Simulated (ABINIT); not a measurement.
**CsI (Pm-3m): G0W0 in ABINIT against the screening cutoff in the self-energy**

Wanted: the cheapest screening cutoff in the self-energy that holds the gap of CsI (Pm-3m).

Method: PBE and many-body steps on it, plane waves, in ABINIT 10.8.3.

Most raw output is cut from this account.

### 1. Starting point

It takes space group Pm-3m (No. 221, cubic). The conventional cell has a = 4.567 Å, b = 4.567 Å, c = 4.567 Å, α = 90.00°, β = 90.00°, γ = 90.00°. Nearest to Cs lie 8 I at 3.95 Å. Nearest to I lie 8 Cs at 3.95 Å. Farther neighbours and most contacts between anions are not listed.

The cell and positions come from the Crystallography Open Database and are kept as given unless a step says otherwise. Spin-orbit coupling is left out unless a step names it.

### 2. Screening, 4×4×4 mesh, 445 bands, screening to 217.7 eV

This step: ABINIT 10.8.3; RPA screening on PBE, plane waves, norm-conserving pseudopotentials.

The RPA dielectric matrix is built and inverted for each q.

run.abi reads:

```
acell 3*1.0 Angstrom
rprim 
  4.566700000000 0.000000000000 0.000000000000
  0.000000000000 4.566700000000 0.000000000000
  0.000000000000 0.000000000000 4.566700000000
ntypat 2
znucl 55 53
natom 2
typat 1 2
xred 
  0.000000000000 0.000000000000 0.000000000000
  0.500000000000 0.500000000000 0.500000000000
pp_dirpath "pseudos"
pseudos "Cs.upf, I.upf"
ecut 31
ngkpt 4 4 4
nshiftk 1
shiftk 0 0 0
kptopt 1
chksymbreak 0
istwfk *1
occopt 1
irdwfk 1
optdriver 3
nband 445
ecuteps 8
inclvkb 2
awtr 1
symchi 1
indata_prefix "in"
outdata_prefix "out"
tmpdata_prefix "tmp"
```

Started as:

```bash
$ OMP_NUM_THREADS=1 mpirun -n 4 abinit run.abi > log
```

Elapsed: 5.4 min, on 4 MPI ranks of Intel Xeon Platinum 8488C (Sapphire Rapids), shared host; peak memory 4.4 GiB; 22 min of CPU time.

This step gave:

```yaml
eps_infinity_with_local_fields_on_this_mesh_along_the_program_s_q_direction: 3.123
the_same_without_local_fields: 3.803
plasma_frequency: 15.22 eV
plane_waves_in_the_screening_matrix: 739
```

Local fields lower ε∞ by 18 %.

### 3. 0.8 Ha

This step: G0W0 on PBE, plane waves, norm-conserving pseudopotentials.

Edit run.abi of step 2 so:

```diff
@@ -23,8 +23,17 @@
 irdwfk 1
-optdriver 3
+optdriver 4
 nband 445
-ecuteps 8
-inclvkb 2
-awtr 1
-symchi 1
+gwcalctyp 0
+ecutsigx 31
+symsigma 1
+nkptgw 2
+kptgw 
+  0.5000000000 0.5000000000 0.0000000000
+  0.0000000000 0.0000000000 0.0000000000
+bdgw 
+  6 10
+  6 11
+ecuteps 0.8
+irdscr 1
+ppmodel 1
 indata_prefix "in"
```

The job ended after 6.6 s (4 MPI ranks; peak memory 1.8 GiB).

Numbers from this step:

```
G0W0 gap on the points computed              : 5.305 eV
starting gap on the mesh                     : 3.883 eV
k of the valence top                         : 0.5, 0.5, 0
k of the conduction bottom                   : 0, 0, 0
Z at the valence top                         : 0.821
Z at the conduction bottom                   : 0.847
least direct G0W0 gap on the computed points : 5.415 eV
```

### 4. 1.6 Ha

Edit run.abi of step 3 so:

```diff
@@ -35,3 +35,3 @@
   6 11
-ecuteps 0.8
+ecuteps 1.6
 irdscr 1
```

It took 12 s on 4 MPI ranks; peak memory 2.1 GiB; 48 s of CPU time.

Numbers from this step:

- G0W0 gap on the points computed: 5.445 eV
- starting gap on the mesh: 3.883 eV
- k of the valence top: 0.5, 0.5, 0
- k of the conduction bottom: 0, 0, 0
- Z at the valence top: 0.807
- Z at the conduction bottom: 0.845
- least direct G0W0 gap on the computed points: 5.544 eV

### 5. 2.8 Ha

The self-energy is evaluated for the states that the input lists, and the levels follow from it, in one-shot runs by the linearised quasiparticle equation.

Edit run.abi of step 4 so:

```diff
@@ -35,3 +35,3 @@
   6 11
-ecuteps 1.6
+ecuteps 2.8
 irdscr 1
```

Elapsed: 22 s, on 4 MPI ranks; peak memory 2.1 GiB.

Numbers from this step:

| Quantity | Value |
| --- | --- |
| G0W0 gap on the points computed | 5.571 eV |
| starting gap on the mesh | 3.883 eV |
| k of the valence top | 0.5, 0.5, 0 |
| k of the conduction bottom | 0, 0, 0 |
| least direct G0W0 gap on the computed points | 5.667 eV |

The gap on the mesh goes from 3.88 eV to 5.57 eV, a correction of +1.69 eV.

### 6. 4 Ha

Edit run.abi of step 5 so:

```diff
@@ -35,3 +35,3 @@
   6 11
-ecuteps 2.8
+ecuteps 4
 irdscr 1
```

It took 46 s on 4 MPI ranks; peak memory 2.8 GiB.

Numbers from this step:

| Quantity | Value |
| --- | --- |
| G0W0 gap on the points computed | 5.662 eV |
| starting gap on the mesh | 3.883 eV |
| k of the valence top | 0.5, 0.5, 0 |
| k of the conduction bottom | 0, 0, 0 |
| least direct G0W0 gap on the computed points | 5.758 eV |

Against the run before, the gap moves by +0.091 eV.

### 7. 6 Ha

Edit run.abi of step 6 so:

```diff
@@ -35,3 +35,3 @@
   6 11
-ecuteps 4
+ecuteps 6
 irdscr 1
```

Wall time 2.3 min (4 MPI ranks); peak memory 3.5 GiB; 9 min of CPU time.

This step gave:

```yaml
g0w0_gap_on_the_points_computed: 5.707 eV
starting_gap_on_the_mesh: 3.883 eV
k_of_the_valence_top: 0.5, 0.5, 0
k_of_the_conduction_bottom: 0, 0, 0
least_direct_g0w0_gap_on_the_computed_points: 5.805 eV
```

Against the run before, the gap moves by +0.045 eV.

### 8. 8 Ha

Edit run.abi of step 7 so:

```diff
@@ -35,3 +35,3 @@
   6 11
-ecuteps 6
+ecuteps 8
 irdscr 1
```

Run time: 5.7 min. Hardware: 4 MPI ranks; peak memory 5.3 GiB; 23 min of CPU time.

Numbers from this step:

```
G0W0 gap on the points computed              : 5.711 eV
starting gap on the mesh                     : 3.883 eV
k of the valence top                         : 0.5, 0.5, 0
k of the conduction bottom                   : 0, 0, 0
least direct G0W0 gap on the computed points : 5.810 eV
```

Against the run before, the gap moves by +0.004 eV.

### 9. Side by side

Times are wall times on 4 MPI ranks of Intel Xeon Platinum 8488C (Sapphire Rapids), shared host, good to a factor of about two. A run's time includes the screening step that it read.

```
   run   mesh  bands  screening cutoff (eV)  DFT gap (eV)  gap on the mesh (eV)  direct (eV)  ε∞ used     time
0.8 Ha  4×4×4    445                   21.8         3.883                 5.305        5.415     3.12  5.5 min
1.6 Ha  4×4×4    445                   43.5         3.883                 5.445        5.544     3.12  5.6 min
2.8 Ha  4×4×4    445                   76.2         3.883                 5.571        5.667     3.12  5.8 min
  4 Ha  4×4×4    445                  108.8         3.883                 5.662        5.758     3.12  6.2 min
  6 Ha  4×4×4    445                  163.3         3.883                 5.707        5.805     3.12  7.7 min
  8 Ha  4×4×4    445                  217.7         3.883                 5.711        5.810     3.12   11 min
```

### 10. Summary of results

* 0.8 Ha: 5.305 eV
* 1.6 Ha: 5.445 eV
* 2.8 Ha: 5.571 eV
* 4 Ha: 5.662 eV
* 6 Ha: 5.707 eV
* 8 Ha: 5.711 eV
* known limits: not at the basis limit; no spin-orbit coupling

In words: The setting moved: screening cutoff in the self-energy. From 0.8 Ha to 8 Ha the gap moves by +0.41 eV, for 2.0 times the time. It holds to 0.03 eV from 6 Ha on. Bands and screening cutoff are coupled, so a series along one setting does not show full convergence. Bands and cutoff are finite, so the gap is not at the basis limit. The miss can reach some tenths of an eV and take either sign; the mesh is an error of its own. In the G0W0 runs levels were corrected at 2 k points alone, so a gap called «on the mesh» is the least over those, and an edge elsewhere would be missed. The many-body steps are scalar-relativistic: spin-orbit coupling is not in them.

[Paths, hosts, dates, memory and timing lines, banners, echoed tables and standing remarks are left out of the program output.]

[Logs are printed without paths, hosts, clocks, repeated set-up lines and the standing remarks that a program may print on its own settings, such as how far it seeks lower states.]

[Runs of the session that timed out or met a known fault of the program may be left out.]

[Hosts, paths, dates, database ids (printed as entryN), source tags and the programs' standing remarks are cut or masked in the printed files.]

[G0W0 gaps are taken among the corrected bands and points alone; a level outside them can change the order at an edge.]

[Where the unnamed code stands beside ABINIT at settings called matched, ABINIT's density can come from a denser mesh and the files from another edition; pairs whose starting gaps differed by over 0.03 eV were left out, so agreement reads better than it is.]
